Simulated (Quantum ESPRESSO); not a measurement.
# ZrO2 (Cubic zirconia) under biaxial strain, [111] free, part 3 of 4

How do the gap, the valleys and the masses of ZrO2 (Cubic zirconia) change in a film strained to its substrate, grown along [111]? The cell was relaxed beforehand at this level; its volume lies 2.5 % over that of the starting entry.

Quantum ESPRESSO 7.5; DFT PBE, scalar-relativistic, plane waves, SSSP efficiency pseudopotentials.

So far, gap (eV): step 4 (band edges, strain +0 %) 3.32; step 6 (strain -0.005) 3.33; step 8 (strain 0.005) 3.31; step 10 (strain -0.01) 3.35; step 12 (strain 0.01) 3.30.

The database entry behind the starting cell differs from later determinations by our own check (about 0.5 % short), so it need not match the best structure at ambient conditions.

## (14) Band edges, strain -1.5 %

Input file bands.in:

```
 &control
  verbosity = 'high'
    calculation='bands',
    prefix='x',
    outdir='./tmp',
    pseudo_dir='./pseudo',
 /
 &system
  nbnd = 21
    ibrav=0,
    nat=3,
    ntyp=2,
    ecutwfc=60.0,
    ecutrho=480.0,
    occupations='smearing',
    smearing='gaussian',
    degauss=0.001,
 /
 &electrons
  diago_full_acc = .true.
  diago_thr_init = 1.0d-9
    conv_thr=1.0d-10,
    mixing_beta=0.7,
    electron_maxstep=100,
 /
 ATOMIC_SPECIES
 Zr     91.2240  Zr.upf
 O      15.9990  O.upf
CELL_PARAMETERS angstrom
     0.057864069    2.575230500    2.575230500
     2.575230500    0.057864069    2.575230500
     2.575230500    2.575230500    0.057864069
ATOMIC_POSITIONS crystal
 Zr     0.000000000   0.000000000   0.000000000
 O      0.248588546   0.248588546   0.248588546
 O      0.751411454   0.751411454   0.751411454
K_POINTS crystal
 212
   0.000000000  0.000000000  0.000000000 1
   0.000073675  0.003278885  0.003278885 1
   0.003278885  0.000073675  0.003278885 1
   0.003278885  0.003278885  0.000073675 1
   0.002370618  0.002370618  0.004637044 1
  -0.002266426  0.002266426  0.000000000 1
   0.002370618  0.004637044  0.002370618 1
  -0.002266426  0.000000000  0.002266426 1
      [... 204 more points cut here ...]
```

Command:

```sh
> OMP_NUM_THREADS=1 mpirun -n 4 pw.x -nk 4 -in bands.in > bands.out
```

The log of the run:

```text
[banner, memory and clock lines left out]
Program PWSCF v.7.5

     file O.upf: wavefunction(s)  2P renormalized

     Atomic positions and unit cell read from directory:
     ./tmp/x.save/

     Message from routine setup:
     using ibrav=0 with symmetry is DISCOURAGED, use correct ibrav instead

     G-vector sticks info

     bravais-lattice index     =            0
     lattice parameter (alat)  =       6.8831  a.u.
     unit-cell volume          =     222.7345 (a.u.)^3
     number of atoms/cell      =            3
     number of atomic types    =            2
[...]
21.6506  21.6508  26.0119  26.9377  26.9383

          k = 0.0000 0.0046 0.0000 (  1761 PWs)   bands (ev):

[...]
21.6506  21.6508  26.0119  26.9377  26.9383

          k = 0.0000 0.0000 0.0046 (  1761 PWs)   bands (ev):

[...]
21.6506  21.6508  26.0119  26.9377  26.9383

     [... levels at further points cut ...]
          k = 0.7422-0.0348-0.0348 (  1734 PWs)   bands (ev):

   -35.7961 -14.4090 -13.8616 -13.8417  -4.5958  -3.8490   6.3603   8.9993
     9.1530  10.6124  10.8708  12.2050  16.0557  16.9828  18.0312  19.3991
    19.6746  25.3282  26.1829  28.3998  29.2087

     XML data file, pseudopotentials, collected wavefunctions
```

Run time: 21 s. Hardware: 4 MPI ranks of Intel Xeon Platinum 8259CL at 2.50GHz (Skylake/Cascade Lake), shared host; peak memory 0.16 GiB; 81 s of CPU time.

Principal masses from central differences at 0.008 and 0.03 1/Å; none where several bands meet, where no mass tensor could be fitted or where the gap at the point is too small for a parabola; 0.04 and 0.08 1/Å away from Γ, extrapolated to zero step, since the plane-wave count jumps with k. Band extrema:

```csv
band,point,k1,k2,k3,valleys in the zone,degeneracy,E - E_VBM (eV),direct gap there (eV),m1 (m_e),m2 (m_e),m3 (m_e),DOS mass of one valley (m_e),conductivity mass (m_e),non-parabolicity (1/eV)
conduction,Γ,0,0,0,1,2,3.361,3.841,-,-,-,-,-,-
conduction,"(0,0.5,0.5)",0,0.5,0.5,3,1,3.8,3.8,1.1,1.18,1.67,1.3,1.27,-
conduction,"(-0.24,-0.24,-0.47)",-0.2372,-0.2372,-0.471,6,1,3.735,4.269,1.01,2.24,2.69,1.83,1.66,-
valence,"(0,0.5,0.5)",0,0.5,0.5,3,1,0,3.8,0.277,2.96,3.4,1.41,0.707,-
```

The gap is 3.361 eV, +38 meV against the first member of the series.

## (15) Cell, strain +1.5 %

The cell differs from the one that the last finished run ended in (a 3.642 → 3.590 Å, b 3.642 → 3.590 Å, c 3.642 → 3.590 Å, α 58.5 → 61.5°, β 58.5 → 61.5°, γ 58.5 → 61.5°).

Input file relax.in:

```
 &control
    calculation='relax',
    prefix='x',
    outdir='./tmp',
    pseudo_dir='./pseudo',
    tprnfor=.true.,
    tstress=.true.,
    forc_conv_thr=1.5d-04,
    etot_conv_thr=1.0d-06,
    nstep=40,
 /
 &system
    ibrav=0,
    nat=3,
    ntyp=2,
    ecutwfc=60.0,
    ecutrho=480.0,
    occupations='smearing',
    smearing='gaussian',
    degauss=0.001,
 /
 &electrons
    conv_thr=1.0d-10,
    mixing_beta=0.7,
    electron_maxstep=100,
 /
 &ions
 /
ATOMIC_SPECIES
 Zr     91.2240  Zr.upf
 O      15.9990  O.upf
CELL_PARAMETERS angstrom
    -0.055948254    2.538089237    2.538089237
     2.538089237   -0.055948254    2.538089237
     2.538089237    2.538089237   -0.055948254
ATOMIC_POSITIONS crystal
 Zr     0.000000000   0.000000000   0.000000000
 O      0.250000000   0.250000000   0.250000000
 O      0.750000000   0.750000000   0.750000000
K_POINTS automatic
 6 6 6 0 0 0
```

Command:

```sh
> OMP_NUM_THREADS=1 mpirun -n 4 pw.x -nk 4 -in relax.in > relax.out
```

The log of the run:

```text
[banner, memory and clock lines left out]
Program PWSCF v.7.5

     file O.upf: wavefunction(s)  2P renormalized
     Message from routine setup:
     using ibrav=0 with symmetry is DISCOURAGED, use correct ibrav instead

     G-vector sticks info

     bravais-lattice index     =            0
     lattice parameter (alat)  =       6.7838  a.u.
     unit-cell volume          =     227.9674 (a.u.)^3
     number of atoms/cell      =            3
[...]
(criteria: energy <  1.0E-06 Ry, force <  1.5E-04 Ry/Bohr)

     End of BFGS Geometry Optimization

     Final energy             =    -182.9399640856 Ry

     File ./tmp/x.bfgs deleted, as requested
Begin final coordinates

ATOMIC_POSITIONS (crystal)
[...]
O                0.2515606895        0.2515606895        0.2515606895
O                0.7484393105        0.7484393105        0.7484393105
End final coordinates

     XML data file, charge density, pseudopotentials, collected wavefunctions
[key lines of the parts left out:]
!    total energy              =    -182.93996409 Ry
the Fermi energy is    13.8117 ev
convergence has been achieved in   3 iterations
```

It took 27 s on 4 MPI ranks; peak memory 0.16 GiB; 1.8 min of CPU time.

With a free strain of -1.78 %, built into this cell, the stress on the free axis is gone.

## (16) Band edges, strain +1.5 %

Input file bands.in:

```
 &control
  verbosity = 'high'
    calculation='bands',
    prefix='x',
    outdir='./tmp',
    pseudo_dir='./pseudo',
 /
 &system
  nbnd = 21
    ibrav=0,
    nat=3,
    ntyp=2,
    ecutwfc=60.0,
    ecutrho=480.0,
    occupations='smearing',
    smearing='gaussian',
    degauss=0.001,
 /
 &electrons
  diago_full_acc = .true.
  diago_thr_init = 1.0d-9
    conv_thr=1.0d-10,
    mixing_beta=0.7,
    electron_maxstep=100,
 /
 ATOMIC_SPECIES
 Zr     91.2240  Zr.upf
 O      15.9990  O.upf
CELL_PARAMETERS angstrom
    -0.055948254    2.538089237    2.538089237
     2.538089237   -0.055948254    2.538089237
     2.538089237    2.538089237   -0.055948254
ATOMIC_POSITIONS crystal
 Zr     0.000000000   0.000000000   0.000000000
 O      0.251560690   0.251560690   0.251560690
 O      0.748439310   0.748439310   0.748439310
K_POINTS crystal
 212
   0.000000000  0.000000000  0.000000000 1
  -0.000071236  0.003231596  0.003231596 1
   0.003231596 -0.000071236  0.003231596 1
   0.003231596  0.003231596 -0.000071236 1
   0.002234712  0.002234712  0.004570166 1
  -0.002335454  0.002335454  0.000000000 1
   0.002234712  0.004570166  0.002234712 1
  -0.002335454  0.000000000  0.002335454 1
      [... 204 more points cut here ...]
```

Command:

```sh
> OMP_NUM_THREADS=1 mpirun -n 4 pw.x -nk 4 -in bands.in > bands.out
```

The log of the run:

```text
[banner, memory and clock lines left out]
Program PWSCF v.7.5

     file O.upf: wavefunction(s)  2P renormalized

     Atomic positions and unit cell read from directory:
     ./tmp/x.save/

     Message from routine setup:
     using ibrav=0 with symmetry is DISCOURAGED, use correct ibrav instead

     G-vector sticks info

     bravais-lattice index     =            0
     lattice parameter (alat)  =       6.7838  a.u.
     unit-cell volume          =     227.9674 (a.u.)^3
     number of atoms/cell      =            3
     number of atomic types    =            2
[...]
20.8601  21.0661  25.7543  25.7547  26.6904

          k =-0.0000 0.0046-0.0000 (  1795 PWs)   bands (ev):

[...]
20.8601  21.0661  25.7543  25.7547  26.6904

          k =-0.0000-0.0000 0.0046 (  1795 PWs)   bands (ev):

[...]
20.8601  21.0661  25.7543  25.7547  26.6904

     [... levels at further points cut ...]
          k = 0.7260-0.0187-0.0187 (  1771 PWs)   bands (ev):

   -36.2903 -14.8193 -14.3241 -14.3122  -4.8887  -4.2421   6.1178   8.6788
     8.8034  10.3035  10.4904  11.8262  15.5987  16.4819  17.4782  18.8058
    19.0885  24.6532  25.6728  27.6108  28.5013

     XML data file, pseudopotentials, collected wavefunctions
```

The job ended after 21 s (4 MPI ranks; peak memory 0.16 GiB; 84 s of CPU time).

Principal masses from central differences at 0.008 and 0.03 1/Å; none where several bands meet, where no mass tensor could be fitted or where the gap at the point is too small for a parabola; 0.04 and 0.08 1/Å away from Γ, extrapolated to zero step, since the plane-wave count jumps with k. Band extrema:

```csv
band,point,k1,k2,k3,valleys in the zone,degeneracy,E - E_VBM (eV),direct gap there (eV),m1 (m_e),m2 (m_e),m3 (m_e),DOS mass of one valley (m_e),conductivity mass (m_e),non-parabolicity (1/eV)
conduction,Γ,0,0,0,1,2,3.296,3.795,-,-,-,-,-,-
conduction,"(0,0.5,0.5)",0,0.5,0.5,3,1,3.718,3.718,1.09,1.24,1.75,1.33,1.31,-
conduction,"(-0.26,-0.26,0.49)",-0.2577,-0.2577,0.4905,6,1,3.814,4.473,1.1,2.32,2.57,1.87,1.73,-
valence,"(0,0.5,0.5)",0,0.5,0.5,3,1,0,3.718,0.277,3.07,3.32,1.41,0.708,-
```

The gap is 3.296 eV, -28 meV against the first member of the series.

## (17) Cell, strain -2 %

The cell differs from the one that the last finished run ended in (a 3.590 → 3.653 Å, b 3.590 → 3.653 Å, c 3.590 → 3.653 Å, α 61.5 → 58.0°, β 61.5 → 58.0°, γ 61.5 → 58.0°).

relax.in: that of step 15 with these lines changed.

```diff
@@ -32,5 +32,5 @@
 CELL_PARAMETERS angstrom
-    -0.055948254    2.538089237    2.538089237
-     2.538089237   -0.055948254    2.538089237
-     2.538089237    2.538089237   -0.055948254
+     0.077856368    2.582444289    2.582444289
+     2.582444289    0.077856368    2.582444289
+     2.582444289    2.582444289    0.077856368
 ATOMIC_POSITIONS crystal
```

Command:

```sh
> OMP_NUM_THREADS=1 mpirun -n 4 pw.x -nk 4 -in relax.in > relax.out
```

The log of the run:

```text
[banner, memory and clock lines left out]
Program PWSCF v.7.5

     file O.upf: wavefunction(s)  2P renormalized
     Message from routine setup:
     using ibrav=0 with symmetry is DISCOURAGED, use correct ibrav instead

     G-vector sticks info

     bravais-lattice index     =            0
     lattice parameter (alat)  =       6.9031  a.u.
     unit-cell volume          =     221.9361 (a.u.)^3
     number of atoms/cell      =            3
[...]
(criteria: energy <  1.0E-06 Ry, force <  1.5E-04 Ry/Bohr)

     End of BFGS Geometry Optimization

     Final energy             =    -182.9389677766 Ry

     File ./tmp/x.bfgs deleted, as requested
Begin final coordinates

ATOMIC_POSITIONS (crystal)
[...]
O                0.2481541833        0.2481541833        0.2481541833
O                0.7518458167        0.7518458167        0.7518458167
End final coordinates

     XML data file, charge density, pseudopotentials, collected wavefunctions
[key lines of the parts left out:]
!    total energy              =    -182.93896778 Ry
the Fermi energy is    14.4325 ev
convergence has been achieved in   3 iterations
```

Wall time 27 s (4 MPI ranks); peak memory 0.16 GiB; 1.8 min of CPU time.

With a free strain of +2.57 %, built into this cell, the stress on the free axis is gone.

## (18) Band edges, strain -2 %

Input file bands.in:

```
 &control
  verbosity = 'high'
    calculation='bands',
    prefix='x',
    outdir='./tmp',
    pseudo_dir='./pseudo',
 /
 &system
  nbnd = 21
    ibrav=0,
    nat=3,
    ntyp=2,
    ecutwfc=60.0,
    ecutrho=480.0,
    occupations='smearing',
    smearing='gaussian',
    degauss=0.001,
 /
 &electrons
  diago_full_acc = .true.
  diago_thr_init = 1.0d-9
    conv_thr=1.0d-10,
    mixing_beta=0.7,
    electron_maxstep=100,
 /
 ATOMIC_SPECIES
 Zr     91.2240  Zr.upf
 O      15.9990  O.upf
CELL_PARAMETERS angstrom
     0.077856368    2.582444289    2.582444289
     2.582444289    0.077856368    2.582444289
     2.582444289    2.582444289    0.077856368
ATOMIC_POSITIONS crystal
 Zr     0.000000000   0.000000000   0.000000000
 O      0.248154183   0.248154183   0.248154183
 O      0.751845817   0.751845817   0.751845817
K_POINTS crystal
 212
   0.000000000  0.000000000  0.000000000 1
   0.000099130  0.003288070  0.003288070 1
   0.003288070  0.000099130  0.003288070 1
   0.003288070  0.003288070  0.000099130 1
   0.002395112  0.002395112  0.004650033 1
  -0.002254921  0.002254921  0.000000000 1
   0.002395112  0.004650033  0.002395112 1
  -0.002254921  0.000000000  0.002254921 1
      [... 204 more points cut here ...]
```

Command:

```sh
> OMP_NUM_THREADS=1 mpirun -n 4 pw.x -nk 4 -in bands.in > bands.out
```

The log of the run:

```text
[banner, memory and clock lines left out]
Program PWSCF v.7.5

     file O.upf: wavefunction(s)  2P renormalized

     Atomic positions and unit cell read from directory:
     ./tmp/x.save/

     Message from routine setup:
     using ibrav=0 with symmetry is DISCOURAGED, use correct ibrav instead

     G-vector sticks info

     bravais-lattice index     =            0
     lattice parameter (alat)  =       6.9031  a.u.
     unit-cell volume          =     221.9361 (a.u.)^3
     number of atoms/cell      =            3
     number of atomic types    =            2
[...]
21.7667  21.7668  25.9014  27.1360  27.1366

          k = 0.0000 0.0047 0.0000 (  1761 PWs)   bands (ev):

[...]
21.7667  21.7668  25.9014  27.1360  27.1366

          k = 0.0000 0.0000 0.0047 (  1761 PWs)   bands (ev):

[...]
21.7667  21.7668  25.9014  27.1360  27.1366

     [... levels at further points cut ...]
          k = 0.7453-0.0377-0.0377 (  1728 PWs)   bands (ev):

   -35.7187 -14.3497 -13.7903 -13.7663  -4.5543  -3.7867   6.3977   9.0305
     9.2296  10.6198  10.9619  12.2601  16.1264  17.0689  18.0749  19.4830
    19.8204  25.4164  26.2437  28.5189  29.2846

     XML data file, pseudopotentials, collected wavefunctions
```

The job ended after 20 s (4 MPI ranks; peak memory 0.16 GiB).

Principal masses from central differences at 0.008 and 0.03 1/Å; none where several bands meet, where no mass tensor could be fitted or where the gap at the point is too small for a parabola; 0.04 and 0.08 1/Å away from Γ, extrapolated to zero step, since the plane-wave count jumps with k. Band extrema:

```csv
band,point,k1,k2,k3,valleys in the zone,degeneracy,E - E_VBM (eV),direct gap there (eV),m1 (m_e),m2 (m_e),m3 (m_e),DOS mass of one valley (m_e),conductivity mass (m_e),non-parabolicity (1/eV)
conduction,Γ,0,0,0,1,2,3.376,3.837,-,-,-,-,-,-
conduction,"(0,0.5,0.5)",0,0.5,0.5,3,1,3.817,3.817,1.09,1.18,1.67,1.29,1.27,-
conduction,"(-0.24,-0.24,-0.46)",-0.2357,-0.2357,-0.4644,6,1,3.73,4.247,1.01,2.16,2.8,1.83,1.65,-
valence,"(0,0.5,0.5)",0,0.5,0.5,3,1,0,3.817,0.277,2.88,3.54,1.41,0.707,-
```

The gap is 3.376 eV, +53 meV against the first member of the series.

## (19) Cell, strain +2 %

The cell differs from the one that the last finished run ended in (a 3.653 → 3.582 Å, b 3.653 → 3.582 Å, c 3.653 → 3.582 Å, α 58.0 → 61.9°, β 58.0 → 61.9°, γ 58.0 → 61.9°).

relax.in: that of step 17 with these lines changed.

```diff
@@ -32,5 +32,5 @@
 CELL_PARAMETERS angstrom
-     0.077856368    2.582444289    2.582444289
-     2.582444289    0.077856368    2.582444289
-     2.582444289    2.582444289    0.077856368
+    -0.074202832    2.532613168    2.532613168
+     2.532613168   -0.074202832    2.532613168
+     2.532613168    2.532613168   -0.074202832
 ATOMIC_POSITIONS crystal
```

Command:

```sh
> OMP_NUM_THREADS=1 mpirun -n 4 pw.x -nk 4 -in relax.in > relax.out
```

The log of the run:

```text
[banner, memory and clock lines left out]
Program PWSCF v.7.5

     file O.upf: wavefunction(s)  2P renormalized
     Message from routine setup:
     using ibrav=0 with symmetry is DISCOURAGED, use correct ibrav instead

     G-vector sticks info

     bravais-lattice index     =            0
     lattice parameter (alat)  =       6.7698  a.u.
     unit-cell volume          =     228.8795 (a.u.)^3
     number of atoms/cell      =            3
[...]
(criteria: energy <  1.0E-06 Ry, force <  1.5E-04 Ry/Bohr)

     End of BFGS Geometry Optimization

     Final energy             =    -182.9392937797 Ry

     File ./tmp/x.bfgs deleted, as requested
Begin final coordinates

ATOMIC_POSITIONS (crystal)
[...]
O                0.2521135951        0.2521135951        0.2521135951
O                0.7478864049        0.7478864049        0.7478864049
End final coordinates

     XML data file, charge density, pseudopotentials, collected wavefunctions
[key lines of the parts left out:]
!    total energy              =    -182.93929378 Ry
the Fermi energy is    13.6769 ev
convergence has been achieved in   5 iterations
```

The job ended after 28 s (4 MPI ranks; peak memory 0.16 GiB).

With a free strain of -2.35 %, built into this cell, the stress on the free axis is gone.

[end of part 3 of 4]

[Launcher and loader lines and one remark on files are left out of these logs.]

[Logs are printed without paths, hosts, clocks, repeated set-up lines and the standing remarks that a program may print on its own settings, such as how far it seeks lower states.]

[Hosts, paths, dates, database ids (printed as entryN), source tags and the programs' standing remarks are cut or masked in the printed files.]
